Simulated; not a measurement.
**O_i (void) (−1) in a 128-atom cell of C (Fd-3m)**

One charge state (−1) of a interstitial in C (Fd-3m), run in a cell of 128 host atoms with 1 O put in.

Program: an electronic-structure code. Level of theory: plane-wave PAW DFT, PBEsol; relaxation and single points of a defect supercell at fixed charge in a uniform background. Results are calculated unless marked as measured.

## (1) The starting structure

The cell holds 129 atoms: 128 C and 1 O. Cell: a = 10.052 Å, b = 10.052 Å, c = 10.052 Å, α = 60.0°, β = 60.0°, γ = 60.0°. It derives from C (space group Fd-3m). Nearest the centre at fractional (0.188, 0.688, 0.688): O129 at 0.00 Å, C61 at 1.54 Å, C55 at 1.54 Å, C31 at 1.54 Å, C63 at 1.54 Å, C54 at 1.78 Å, C56 at 1.78 Å, C62 at 1.78 Å. The cell carries charge −1.

Known beforehand: the electronic dielectric constant, 5.87, and the static one, 5.87, from a response run on this crystal (DFPT, PBEsol) at that run's own cell.

The cell's shortest repeat is 10.1 Å.

The run is spin-polarised, with the moment locked to 1 μB.

## (2) Geometry, PBEsol

Each atom starts 0.05 Å or so off its site in a random direction: a symmetric start keeps its symmetry, and would miss off-centre moves and Jahn–Teller distortions. Forces are taken at one point at (¼, ¼, ¼). The cell holds 1 electron more than the neutral one, with a uniform background that keeps it neutral on the whole. The electron count is odd, so at least one spin is unpaired; this run locks the moment at 1 μB.

Contents of qm1_M1.relax/input.yaml:

```yaml
crystal:
  lattice:
    - [0.0, 1.77688093, 1.77688093]
    - [1.77688093, 0.0, 1.77688093]
    - [1.77688093, 1.77688093, 0.0]
  atoms:
    - { symbol: C, position: [0.0, 0.0, 0.0] }
    - { symbol: C, position: [0.25, 0.25, 0.25] }
  supercell: [4, 4, 4]
  defects: [{ interstitial: { symbol: O, position: [0.1875, 0.6875, 0.6875] } }]
total_charge: -1
basis:
  ecutwfc: 420
  xc_grid: 2
hamiltonian:
  xc: pbesol
  pseudopotentials: { kind: paw, paw: { folder: soft_1 }, xc_functional: pbe }
kpoints:
  mp_grid: { grid: [1, 1, 1], shift: [0.25, 0.25, 0.25] }
magnetization:
  spin_polarized: true
  initial_magnetization: 1
  spin_locking: { lock_magnetization: hard }
scf:
  occupations: { method: fixed }
  max_iter: 100
output:
  forces: true
  charged_corrections: { epsilon: 5.87, static_epsilon: 5.87 }
relax:
  f_tol: 0.02
  max_steps: 80
  random_displacement: { amplitude: 0.05, seed: 352 }
checkpoint:
  write: "../qm1_M1.relax.run"
  compress: false
  write_wavefunctions: true
  write_every: 100000
```

The run is started by

```
dft run input.yaml --threads 4 --pin off --max-ram 7536MiB --backend cpu --events-out ev --progress --plain --runs-dir out
```

Numbers of over 12 decimals in the logs are rounded to 6 here.

The log of the run:

```text
[... repeated set-up lines and file paths are left out, and long positions are rounded to six places ...]
Engine: dft, aarch64-unknown-linux-gnu
Pseudopotentials: kind: paw
Pseudopotential: C, paw, valence charge 4, recommended cutoff 420 eV (normal), soft_1/C.paw
Pseudopotential: O, paw, valence charge 6, recommended cutoff 420 eV (normal), soft_1/O.paw
Functional definition: PBEsol
  exchange = pbesol_x
  correlation = pbesol_c
Crystal: 129 atoms, lattice volume = 718.100 Å³
Basis set: ecut = 420 eV, 14163 PW (Γ), exchange–correlation on 144×144×144 points (8 copies of the dense FFT grid, shifted against one another)
Bands: 389, of which v1, the nominal top of the filled ones, is band 260 counted from 1 (259 counted from 0)
Symmetry: 1 space group operations
k-points: 1
Non-local potential: C, projectors of the file, l = 0: 2, l = 1: 2, l = 2: 1
Non-local potential: O, projectors of the file, l = 0: 2, l = 1: 2, l = 2: 1
PAW form: soft (Blöchl's): semilocal exchange-correlation on the pseudo side does not see the compensation charge
PAW frozen core: C, regenerated for the run's functional, and the local potential with it (the file was generated under x = pbe(κ = 0.804, μ = 0.219515), c = pbe(β = 0.066725))
PAW frozen core: O, regenerated for the run's functional, and the local potential with it (the file was generated under x = pbe(κ = 0.804, μ = 0.219515), c = pbe(β = 0.066725))
PAW one-centre angular grid: C, 110 points (default); XC on 64 Gauss nodes
PAW one-centre angular grid: O, 110 points (default); XC on 64 Gauss nodes
Initial density: superposition of atomic densities (chi_scale 0.1, normalization cell, long waves kept (reshape's long-wave potential 0.43 eV rms))
Starting moments: Σ|m| = 1 μB on 129 of 129 sites
Initial wavefunctions: pseudopotential atomic-orbital guess
Functional: x = pbesol(κ = 0.804, μ = 0.123457), c = pbesol(β = 0.046)
SCF iter   1: F=—  HF=-32125.706428 eV  |F-HF|=—  |Δ(HF+E_count)|=         —  Δρ=7.26e-2 (↑7.08e-2 ↓7.26e-2)  dr2=1.14e2  dr2_m=2.68e-1  M=1.000 μB ∫|m|=1.002 μB  β_m=0.30  ethr=3.10e-3  ⟨swp⟩=4.0  Hψ=2642  notcnv=0  defer=240
preconditioner: auto → Resta (q_TF=auto, 2.585 Å⁻¹)  ε∞=4.4  [insulator: Δε(μ)=0.201 eV  Ē_g=17.238 eV  n_scr=180 (ndim 8)  ℏωp=31.6 eV  f_vac=0.000  ε∞_Penn≈4.4]
spin=Collinear: Resta preconditioning applied to the charge; magnetization (m = ρ↑ − ρ↓) channel mixes plain (no charge-response kernel on spin).
SCF iter   2: F=—  HF=-32105.707623 eV  |F-HF|=—  |Δ(HF+E_count)|=    2.00e1  Δρ=5.20e-2 (↑5.20e-2 ↓5.17e-2)  dr2=5.43e1  dr2_m=2.25e-1  M=1.000 μB ∫|m|=1.009 μB  β_m=0.63  ethr=3.10e-3  ⟨swp⟩=4.0  Hψ=1338  notcnv=0  defer=242
SCF iter   3: F=—  HF=-32088.029818 eV  |F-HF|=—  |Δ(HF+E_count)|=    1.77e1  Δρ=2.46e-2 (↑2.46e-2 ↓2.45e-2)  dr2=1.96e1  dr2_m=3.92e-2  M=1.000 μB ∫|m|=1.089 μB  β_m=0.52  ethr=3.10e-3  ⟨swp⟩=3.5  Hψ=1348  notcnv=0  defer=248
SCF iter   4: F=—  HF=-32084.820583 eV  |F-HF|=—  |Δ(HF+E_count)|=    3.21e0  Δρ=3.60e-3 (↑3.51e-3 ↓3.60e-3)  dr2=1.55e-1  dr2_m=9.09e-4  M=1.000 μB ∫|m|=1.085 μB  β_m=0.76  ethr=3.10e-3  ⟨swp⟩=4.0  Hψ=1336  notcnv=0  defer=250
SCF iter   5: F=—  HF=-32084.946067 eV  |F-HF|=—  |Δ(HF+E_count)|=   1.25e-1  Δρ=1.05e-3 (↑1.05e-3 ↓8.72e-4)  dr2=1.68e-2  dr2_m=2.02e-4  M=1.000 μB ∫|m|=1.088 μB  β_m=0.80  ethr=2.99e-5  ⟨swp⟩=3.0  Hψ=1319  notcnv=0  defer=255
SCF iter   6: F=—  HF=-32084.949270 eV  |F-HF|=—  |Δ(HF+E_count)|=   3.20e-3  Δρ=2.12e-4 (↑1.71e-4 ↓2.12e-4)  dr2=5.63e-4  dr2_m=4.52e-5  M=1.000 μB ∫|m|=1.091 μB  β_m=0.78  ethr=3.25e-6  ⟨swp⟩=3.0  Hψ=1066  notcnv=0  defer=255
SCF iter   7: F=—  HF=-32084.948798 eV  |F-HF|=—  |Δ(HF+E_count)|=   4.72e-4  Δρ=5.49e-5 (↑4.54e-5 ↓5.49e-5)  dr2=2.35e-5  dr2_m=5.01e-6  M=1.000 μB ∫|m|=1.092 μB  β_m=0.85  ethr=1.08e-7  ⟨swp⟩=2.5  Hψ=1057  notcnv=0  defer=249
SCF iter   8: F=—  HF=-32084.948824 eV  |F-HF|=—  |Δ(HF+E_count)|=   2.53e-5  Δρ=1.80e-5 (↑1.34e-5 ↓1.80e-5)  dr2=3.29e-6  dr2_m=6.61e-7  M=1.000 μB ∫|m|=1.092 μB  β_m=0.82  ethr=1.93e-9  ⟨swp⟩=4.0  Hψ=1848  notcnv=0
SCF iter   9: F=-32084.948824 eV  HF=-32084.948824 eV  |F-HF|=2.93e-9  |Δ(HF+E_count)|=   3.29e-7  Δρ=3.97e-6 (↑2.57e-6 ↓3.97e-6)  dr2=6.72e-8  dr2_m=4.60e-8  M=1.000 μB ∫|m|=1.092 μB  ethr=6.35e-10  ⟨swp⟩=3.0  Hψ=1670  notcnv=0
SCF 1 converged in 9 iterations: F = -32084.948824 eV  dr2 = 6.72e-8
  greatest PAW one-centre occupation: 0.929 electrons in one spin orbital (limit 2), on the O atom at site 128 (counted from 0), in its partial waves of l = 0
relax step   1: F+E_penalty+E_count = -32084.94882393 eV  Δ(F+E_penalty+E_count) = +0.000e0 eV  max|allowed force component| = 7.653e0 eV/Å  Δτ_max = 0.0000 Å  (9 SCF iters, dr2 threshold 1.00e-5 eV, accepted)
[... the SCF cycles and remarks between the steps are left out from here to the last step ...]
relax step   2: F+E_penalty+E_count = -32092.39404802 eV  Δ(F+E_penalty+E_count) = -7.445e0 eV  max|allowed force component| = 3.917e0 eV/Å  Δτ_max = 0.1004 Å  (7 SCF iters, dr2 threshold 1.00e-4 eV, accepted)
relax step   3: F+E_penalty+E_count = -32094.12694850 eV  Δ(F+E_penalty+E_count) = -1.733e0 eV  max|allowed force component| = 2.898e0 eV/Å  Δτ_max = 0.2000 Å  (7 SCF iters, dr2 threshold 1.00e-4 eV, accepted)
relax step   4: F+E_penalty+E_count = -32095.15461588 eV  Δ(F+E_penalty+E_count) = -1.028e0 eV  max|allowed force component| = 3.922e0 eV/Å  Δτ_max = 0.0581 Å  (6 SCF iters, dr2 threshold 1.00e-4 eV, accepted)
relax step   5: F+E_penalty+E_count = -32097.03409550 eV  Δ(F+E_penalty+E_count) = -1.879e0 eV  max|allowed force component| = 6.497e0 eV/Å  Δτ_max = 0.2000 Å  (7 SCF iters, dr2 threshold 1.00e-4 eV, accepted)
relax step   6: F+E_penalty+E_count = -32099.49799033 eV  Δ(F+E_penalty+E_count) = -2.464e0 eV  max|allowed force component| = 9.968e0 eV/Å  Δτ_max = 0.1960 Å  (7 SCF iters, dr2 threshold 1.00e-4 eV, accepted)
relax step   7: F+E_penalty+E_count = -32101.78567672 eV  Δ(F+E_penalty+E_count) = -2.288e0 eV  max|allowed force component| = 4.063e0 eV/Å  Δτ_max = 0.1925 Å  (6 SCF iters, dr2 threshold 1.00e-4 eV, accepted)
relax step   8: F+E_penalty+E_count = -32102.47975481 eV  Δ(F+E_penalty+E_count) = -6.941e-1 eV  max|allowed force component| = 1.306e0 eV/Å  Δτ_max = 0.2000 Å  (5 SCF iters, dr2 threshold 1.00e-4 eV, accepted)
relax step   9: F+E_penalty+E_count = -32102.26877763 eV  Δ(F+E_penalty+E_count) = +2.110e-1 eV  max|allowed force component| = 2.180e0 eV/Å  Δτ_max = 0.1372 Å  (5 SCF iters, dr2 threshold 1.00e-4 eV, rejected (line search))
relax step  10: F+E_penalty+E_count = -32102.60373004 eV  Δ(F+E_penalty+E_count) = -1.240e-1 eV  max|allowed force component| = 2.831e-1 eV/Å  Δτ_max = 0.0686 Å  (7 SCF iters, accepted)
relax step  11: F+E_penalty+E_count = -32102.60975782 eV  Δ(F+E_penalty+E_count) = -6.028e-3 eV  max|allowed force component| = 1.528e-1 eV/Å  Δτ_max = 0.0098 Å  (4 SCF iters, dr2 threshold 5.01e-6 eV, accepted)
relax step  12: F+E_penalty+E_count = -32102.61045743 eV  Δ(F+E_penalty+E_count) = -6.996e-4 eV  max|allowed force component| = 4.885e-2 eV/Å  Δτ_max = 0.0031 Å  (4 SCF iters, dr2 threshold 1.46e-6 eV, accepted)
relax step  13: F+E_penalty+E_count = -32102.61766966 eV  Δ(F+E_penalty+E_count) = -7.212e-3 eV  max|allowed force component| = 1.710e-1 eV/Å  Δτ_max = 0.1256 Å  (7 SCF iters, accepted)
relax step  14: F+E_penalty+E_count = -32102.62128443 eV  Δ(F+E_penalty+E_count) = -3.615e-3 eV  max|allowed force component| = 1.015e-1 eV/Å  Δτ_max = 0.0063 Å  (4 SCF iters, dr2 threshold 2.99e-6 eV, accepted)
relax step  15: F+E_penalty+E_count = -32102.62829288 eV  Δ(F+E_penalty+E_count) = -7.008e-3 eV  max|allowed force component| = 2.674e-2 eV/Å  Δτ_max = 0.0989 Å  (5 SCF iters, dr2 threshold 3.63e-6 eV, accepted)
SCF iter   1: F=—  HF=-32102.629490 eV  |F-HF|=—  |Δ(HF+E_count)|=         —  Δρ=1.31e-4 (↑1.30e-4 ↓1.31e-4)  dr2=2.74e-4  dr2_m=5.04e-7  M=1.000 μB ∫|m|=1.049 μB  β_m=0.30  ethr=5.99e-7  ⟨swp⟩=5.0  Hψ=1471  notcnv=0  defer=255
SCF iter   2: F=—  HF=-32102.629437 eV  |F-HF|=—  |Δ(HF+E_count)|=   5.26e-5  Δρ=9.17e-5 (↑9.10e-5 ↓9.17e-5)  dr2=1.23e-4  dr2_m=2.76e-7  M=1.000 μB ∫|m|=1.049 μB  β_m=0.61  ethr=5.28e-8  ⟨swp⟩=1.5  Hψ=795  notcnv=0  defer=248
SCF iter   3: F=—  HF=-32102.629400 eV  |F-HF|=—  |Δ(HF+E_count)|=   3.71e-5  Δρ=1.15e-5 (↑1.12e-5 ↓1.15e-5)  dr2=1.83e-6  dr2_m=7.92e-9  M=1.000 μB ∫|m|=1.049 μB  β_m=0.62  ethr=2.37e-8  ⟨swp⟩=2.0  Hψ=1049  notcnv=0  defer=248
SCF iter   4: F=—  HF=-32102.628679 eV  |F-HF|=—  |Δ(HF+E_count)|=   7.21e-4  Δρ=3.06e-6 (↑3.00e-6 ↓3.06e-6)  dr2=9.84e-8  dr2_m=1.04e-9  M=1.000 μB ∫|m|=1.049 μB  β_m=0.76  ethr=1.93e-11  ⟨swp⟩=3.0  Hψ=2447  notcnv=0
SCF iter   5: F=-32102.628679 eV  HF=-32102.628679 eV  |F-HF|=4.06e-9  |Δ(HF+E_count)|=   4.28e-9  Δρ=7.01e-7 (↑7.01e-7 ↓6.98e-7)  dr2=9.20e-9  dr2_m=7.19e-11  M=1.000 μB ∫|m|=1.049 μB  ethr=1.90e-11  ⟨swp⟩=2.0  Hψ=1844  notcnv=0
SCF 16 converged in 5 iterations: F = -32102.628679 eV  dr2 = 9.20e-9
relax step  16: F+E_penalty+E_count = -32102.62867907 eV  Δ(F+E_penalty+E_count) = -3.862e-4 eV  max|allowed force component| = 1.286e-2 eV/Å  Δτ_max = 0.0020 Å  (5 SCF iters, accepted)
NSCF: frozen V_eff on 1 k-points
the band table was solved once a step of the walk had ended and its energy, with any forces and stress, was formed, with the checks that follow a solve (3608 applications of the Hamiltonian). They found nothing against the state; [...]
SCF converged after 5 iterations
Magnetization: 1.0000 μB (260.0000 up, 259.0000 down)
Absolute magnetization: 1.0512 μB (∫|ρ↑−ρ↓|, with the PAW one-centre terms)
Spin contamination: 0.0003 ħ² per cell (⟨S²⟩ above its minimum at these occupations)
Per-site moments (μB) at R_I (Å): [(0.00114289, 0.632709), (0.000399125, 0.632047), (0.000729506, 0.633532), [... 126 left out ...]
Free energy (F): -32102.628679 eV
Harris-Foulkes:  -32102.628679 eV  (|F-HF|=4.06e-9)
Internal energy: -32102.628679 eV  (E = F + TS)
E sigma→0 (E₀):  -32102.628679 eV
Fermi energy:    17.838492 (↑ 17.838492, ↓ 13.468791) eV
--- Per-component energies (eV) ---
  E_band       = 2358.906298
  E_kinetic    = 11775.104057
  E_local      = -7387.132998  (includes V_loc(G=0)·N_el)
  E_nonlocal   = 3006.148566
  E_hartree    = 1832.848384
  E_xc         = -6169.045004
  E_vxc        = -7647.635619  (∫ρ·V_xc dr)
  E_paw        = -12463.463340  (= ΣΔE_a)
  E_vpaw       = -1053.279183  (= ΣTr[D̂ρ^β])
  E_aug_tail   = 0.003453  (compensation charges beyond the density's cutoff)
  E_ewald      = -22699.827947
  E_core_change = 2.736150  (= ΣΔE_core)
  E_smearing   = -0.000000  (= −TS)
  E_closure    = -0.000000  (closes the sum)
  E_deformation_potential = -21.945695  (in the stress; not in F)
  Σ components = -32102.628679   (vs F -32102.628679, Δ=0.00e0)
--- Forces (eV/Å), atoms counted from 1 ---
  atom   1  C     -0.00269604     0.00060622    -0.00114858
  atom   2  C      0.00081382    -0.00410559     0.00366284
  [... 27 atoms left out ...]
  atom  30  C      0.00039604     0.00114941     0.00043056
  atom  31  C     -0.01286213     0.00326697    -0.01146898
  atom  32  C      0.00204904     0.00956194     0.00585016
  [... 21 atoms left out ...]
  atom  54  C      0.00069546     0.00067605     0.00015327
  atom  55  C     -0.00070198    -0.01151580     0.00594044
  atom  56  C     -0.00806849     0.00067224     0.00038018
  [... 4 atoms left out ...]
  atom  61  C      0.00240098     0.00614130     0.00068426
  atom  62  C     -0.00698721    -0.00352540    -0.00241202
  atom  63  C      0.00298288     0.00368763    -0.00063161
  [... 65 atoms left out ...]
  atom 129  O     -0.00023185    -0.00271237    -0.00770795
  max |Σ_I F_I| component: 4.49e-5 eV/Å
--- Charged-cell corrections in eV (Makov–Payne, q = -1.000 e, ε = 5.870) ---
  F (periodic)     = -32102.628679  (uncorrected; the corrections below are reported, never added to it)
  E_corr1          = +0.395605  (monopole, q²α_M/2εL)
  F Makov-Payne    = -32102.233074  (F + E_corr1; no measured alignment; for a localised charge, not one spread in a band: unchecked)
  no potential alignment in this run, which stands beside a crystal: run the host's input off dft write-host-input, and read the two finished runs by dft place-levels (neither reads a slab, a wire or a sheet, whose cell leaves a vacuum)
--- Band table (eV) ---
  k-point 0 ↑: bands = ["-11.1361", "-7.9337", "-7.1072", "-6.5632", [... 381 left out ...] "24.5667", "24.5725", "24.5819", "24.6446"]
  k-point 0 ↓: bands = ["-11.1145", "-7.9210", "-7.0927", "-6.5495", [... 381 left out ...] "24.5817", "24.5943", "24.6014", "24.6586"]
--- Relaxed structure (16 steps of the walk, 15 accepted, 0 SCFs on fresh bases) ---
  F+E_penalty+E_count = -32102.62867907 eV   max|allowed force component| = 1.286e-2 eV/Å
  atoms:
    - { symbol: C, position: [-0.000567, 0.000825, -0.000611] }
    - { symbol: C, position: [0.061992, 0.063237, 0.062080] }
    [... 27 atoms left out ...]
    - { symbol: C, position: [0.062324, 0.811209, 0.562605] }
    - { symbol: C, position: [-0.001042, 0.747810, 0.748801] }
    - { symbol: C, position: [0.064894, 0.813792, 0.812173] }
    [... 21 atoms left out ...]
    - { symbol: C, position: [0.311357, 0.557258, 0.552251] }
    - { symbol: C, position: [0.234239, 0.482663, 0.732654] }
    - { symbol: C, position: [0.329977, 0.578484, 0.828395] }
    [... 4 atoms left out ...]
    - { symbol: C, position: [0.249349, 0.746435, 0.502816] }
    - { symbol: C, position: [0.313338, 0.812179, 0.565959] }
    - { symbol: C, position: [0.255263, 0.766598, 0.752730] }
    [... 65 atoms left out ...]
    - { symbol: O, position: [0.233332, 0.579797, 0.780087] }
```

Run time: 7.8 min. Hardware: 4 threads of Arm Neoverse V1, shared host; peak memory 3.3 GiB; 30 min of CPU time.

Step by step:

```
step  energy less that of the first step (eV)  largest force component (eV/Å)
   1                                   0.0000                          7.6526
   2                                  -7.4452                          3.9168
   3                                  -9.1781                          2.8981
   4                                 -10.2058                          3.9225
   5                                 -12.0853                          6.4971
   6                                 -14.5492                          9.9679
   7                                 -16.8369                          4.0635
   8                                 -17.5309                          1.3060
   9                                 -17.3200                          2.1799
  10                                 -17.6549                          0.2831
  11                                 -17.6609                          0.1528
  12                                 -17.6616                          0.0488
  13                                 -17.6688                          0.1710
  14                                 -17.6725                          0.1015
  15                                 -17.6795                          0.0267
  16                                 -17.6799                          0.0129
```

Relaxation step 9 was tried and not accepted.

The atoms that moved most (Å, from the sites as typed, ahead of the random displacement, the mean shift of all atoms taken out):

| atom | dx | dy | dz | length |
| --- | --- | --- | --- | --- |
| O129 | -0.105 | 0.984 | -0.438 | 1.082 |
| C55 | -0.244 | -0.235 | -0.233 | 0.411 |
| C56 | 0.229 | 0.238 | 0.240 | 0.408 |
| C24 | -0.065 | -0.145 | -0.150 | 0.219 |
| C63 | 0.140 | 0.057 | 0.157 | 0.218 |
| C54 | -0.108 | -0.081 | -0.043 | 0.141 |
| C49 | 0.073 | 0.100 | 0.050 | 0.134 |
| C23 | -0.028 | -0.097 | -0.086 | 0.133 |

The largest force component ends at 0.0129 eV/Å, within the tolerance of 0.02 eV/Å. The energy fell by 17.68 eV, counted from the randomly displaced start.

Neighbours of O129 at the end:

| atom | distance (Å) |
| --- | --- |
| C56 | 1.278 |
| C55 | 1.278 |
| C63 | 1.867 |
| C24 | 1.869 |
| C54 | 2.111 |
| C49 | 2.115 |
| C31 | 2.175 |
| C32 | 2.176 |

Among the bonds that opened: C56–C55 1.54 to 2.36 Å.

Among the atoms that came to bonding distance: C56–O129 1.28 Å (from 1.78).

(Part 1 of 2 ends here.)

[Logs are printed without paths, hosts, clocks, repeated set-up lines and the standing remarks that a program may print on its own settings, such as how far it seeks lower states.]

[Hosts, paths, dates, database ids (printed as entryN), source tags and the programs' standing remarks are cut or masked in the printed files.]

[A defect's name tells the site on which it was built; relaxed atoms can leave that site.]

[For some hosts the program warned that the k-mesh of the response run may be too coarse for force constants and the static dielectric constant; such warnings are not shown here.]
